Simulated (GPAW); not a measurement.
# Collinear magnetic orders of FeBO3 with GPAW

Does FeBO3 prefer parallel or opposed moments, or none?

Main program and level: GPAW 26.7.0; PBE with U = 4.5 eV on Fe d; plane waves with GPAW's PAW setups, scalar-relativistic.

Report form: the programs' logs are mostly left out.

## (1) The structure

Symmetry: R-3c, No. 167, trigonal system. The conventional cell has a = 4.626 Å, b = 4.626 Å, c = 14.493 Å, α = 90.00°, β = 90.00°, γ = 120.00°. Fe has 6 O at 2.03 Å nearest. Nearest to B lie 3 O at 1.38 Å. Nearest to O lie 1 B at 1.38 Å and 2 Fe at 2.03 Å. Farther neighbours and most contacts between anions are not listed.

## (2) Start 1: ferro ++

The parallel start comes first: it fits the smallest cell, keeps the most symmetry and shows whether parallel moments form. A Hubbard U of customary size acts on the open shell; it was not fitted to this crystal.

order1.py reads:

```python
import json
import numpy as np
from ase import Atoms
from ase.parallel import paropen, parprint
from gpaw import GPAW

atoms = Atoms(['Fe', 'Fe', 'B', 'B', 'O', 'O', 'O', 'O', 'O', 'O'],
    cell=[[2.313, 1.33541117, 4.831],
         [-2.313, 1.33541117, 4.831],
         [0.0, -2.67082235, 4.831]],
    scaled_positions=[[0.0, 0.0, 0.0],
         [0.5, 0.5, 0.5],
         [0.25, 0.25, 0.25],
         [0.75, 0.75, 0.75],
         [0.5481, 0.9519, 0.25],
         [0.25, 0.5481, 0.9519],
         [0.9519, 0.25, 0.5481],
         [0.4519, 0.0481, 0.75],
         [0.75, 0.4519, 0.0481],
         [0.0481, 0.75, 0.4519]],
    pbc=True,
    magmoms=[4.0, 4.0, 0.0, 0.0, 0.0, 0.0, 0.0, 0.0, 0.0, 0.0])
atoms.calc = GPAW(mode={'name': 'pw', 'ecut': 700},
    xc='PBE',
    kpts={'size': (6, 6, 6), 'gamma': True},
    occupations={'name': 'fermi-dirac', 'width': 0.02},
    convergence={'density': 1e-05, 'energy': 1e-05},
    maxiter=200,
    setups={'Fe': ':d,4.5'},
    txt='order1.txt')
e = atoms.get_potential_energy(force_consistent=True)
res = {'free_energy': e, 'energy_sigma0': atoms.get_potential_energy(), 'fermi_energy': atoms.calc.get_fermi_level()}
res['moments'] = atoms.get_magnetic_moments().tolist()
res['total'] = atoms.get_magnetic_moment()
parprint('site moments (muB):', np.round(res['moments'], 3))
parprint(f"total moment: {res['total']:.3f} muB")
parprint(f'free energy: {e:.6f} eV')
atoms.calc.write('order1.gpw')
with paropen('results.json', 'w') as f:
    json.dump(res, f)
```

Run with:

```console
$ OMP_NUM_THREADS=1 mpirun -n 2 gpaw python order1.py > order1.log
```

Wall time 9.1 min (2 MPI ranks of Arm Neoverse V2, shared host); peak memory 1.3 GiB; 18 min of CPU time.

Spin moment in the augmentation sphere by atom:

| atom | spin moment in the augmentation sphere (μB) |
| --- | --- |
| Fe1 | 4.31 |
| Fe2 | 4.31 |
| B3 | 0.01 |
| B4 | 0.01 |
| O5 | 0.12 |
| O6 | 0.13 |
| O7 | 0.13 |
| O8 | 0.12 |
| O9 | 0.13 |
| O10 | 0.13 |

Read from the output:

- magnetization: 10.000 μB
- final state: ferromagnetic

After 13 cycles the largest moment stands at 4.31 μB.

## (3) Run 2 (antiferro +-)

Another pattern of signs weighs the neighbour shells otherwise.

order2.py is the script of step 2 with these lines changed:

```diff
@@ -21,3 +21,3 @@
     pbc=True,
-    magmoms=[4.0, 4.0, 0.0, 0.0, 0.0, 0.0, 0.0, 0.0, 0.0, 0.0])
+    magmoms=[4.0, -4.0, 0.0, 0.0, 0.0, 0.0, 0.0, 0.0, 0.0, 0.0])
 atoms.calc = GPAW(mode={'name': 'pw', 'ecut': 700},
@@ -29,3 +29,3 @@
     setups={'Fe': ':d,4.5'},
-    txt='order1.txt')
+    txt='order2.txt')
 e = atoms.get_potential_energy(force_consistent=True)
@@ -37,3 +37,3 @@
 parprint(f'free energy: {e:.6f} eV')
-atoms.calc.write('order1.gpw')
+atoms.calc.write('order2.gpw')
 with paropen('results.json', 'w') as f:
```

Run with:

```console
$ OMP_NUM_THREADS=1 mpirun -n 2 gpaw python order2.py > order2.log
```

Run time: 8.3 min. Hardware: 2 MPI ranks; peak memory 1.2 GiB.

Spin moment in the augmentation sphere by atom:

| atom | spin moment in the augmentation sphere (μB) |
| --- | --- |
| Fe1 | 4.26 |
| Fe2 | -4.26 |
| B3 | 0.00 |
| B4 | 0.00 |
| O5 | 0.00 |
| O6 | 0.00 |
| O7 | 0.00 |
| O8 | 0.00 |
| O9 | 0.00 |
| O10 | 0.00 |

This step gave:

| Quantity | Value |
| --- | --- |
| magnetization | 0 μB |
| final state | antiferromagnetic |

It lies 114 meV a seeded atom under the first start, and its largest moment is 4.26 μB against 4.31 μB.

## (4) Order 3, typed as no spin polarisation

A run without seeds gives the energy of the state without moments.

nospin.py is the script of step 3 with these lines changed:

```diff
@@ -20,4 +20,3 @@
          [0.0481, 0.75, 0.4519]],
-    pbc=True,
-    magmoms=[4.0, -4.0, 0.0, 0.0, 0.0, 0.0, 0.0, 0.0, 0.0, 0.0])
+    pbc=True)
 atoms.calc = GPAW(mode={'name': 'pw', 'ecut': 700},
@@ -29,11 +28,7 @@
     setups={'Fe': ':d,4.5'},
-    txt='order2.txt')
+    txt='nospin.txt')
 e = atoms.get_potential_energy(force_consistent=True)
 res = {'free_energy': e, 'energy_sigma0': atoms.get_potential_energy(), 'fermi_energy': atoms.calc.get_fermi_level()}
-res['moments'] = atoms.get_magnetic_moments().tolist()
-res['total'] = atoms.get_magnetic_moment()
-parprint('site moments (muB):', np.round(res['moments'], 3))
-parprint(f"total moment: {res['total']:.3f} muB")
 parprint(f'free energy: {e:.6f} eV')
-atoms.calc.write('order2.gpw')
+atoms.calc.write('nospin.gpw')
 with paropen('results.json', 'w') as f:
```

Run with:

```console
$ OMP_NUM_THREADS=1 mpirun -n 2 gpaw python nospin.py > nospin.log
```

Wall time 7.8 min (2 MPI ranks); peak memory 0.86 GiB; 16 min of CPU time.

Read from the output:

| Quantity | Value |
| --- | --- |
| final state | non-magnetic (no spin polarisation) |

It lies 2799 meV a seeded atom over the first start.

## (5) The states side by side

These are free energies at a smearing of 0.02 eV, so its entropy term is in the differences. They are divided by the number of seeded atoms, so that cells of unlike size compare.

Orders:

| start | final state | typed order kept | energy over the lowest (meV a seeded atom) | largest site moment (μB) | net moment (μB a primitive cell) | mesh matched | CPU time (s) |
| --- | --- | --- | --- | --- | --- | --- | --- |
| ferro ++ | ferromagnetic | yes | 114.3 | 4.306 | 10 | yes | 1086 |
| antiferro +- | antiferromagnetic | yes | 0 | 4.255 | 0 | yes | 992.2 |
| no spin polarisation | non-magnetic | - | 2913 | 0 | 0 | yes | 930.3 |

## (6) Results

| Quantity | Value |
| --- | --- |
| lowest state found | antiferromagnetic (typed antiferro +-) |
| largest site moment | 4.26 μB |
| next state | ferromagnetic, 114 meV a seeded atom higher |
| run without spin seeds, over the lowest | 2913 meV a seeded atom |

The lowest state found is antiferromagnetic, reached from the start antiferro +-, with moments up to 4.26 μB. The next state costs 114 meV a seeded atom. Under a U a spinless open shell is left with part-filled orbitals, which the U penalises, so its energy is no clean measure of what the moments gain. This is the lowest of 3 finished starts, no proof of the ground state.

[Logs and program files are shortened in this print: banners, set-up blocks, solver, clock and traceback lines can be left out without a mark of their own.]

[Logs are printed without paths, hosts, clocks, repeated set-up lines and the standing remarks that a program may print on its own settings, such as how far it seeks lower states.]

[Hosts, paths, dates, database ids (printed as entryN), source tags and the programs' standing remarks are cut or masked in the printed files.]

[Where a cell is said to come from a database of computed structures, the database is the Materials Project.]
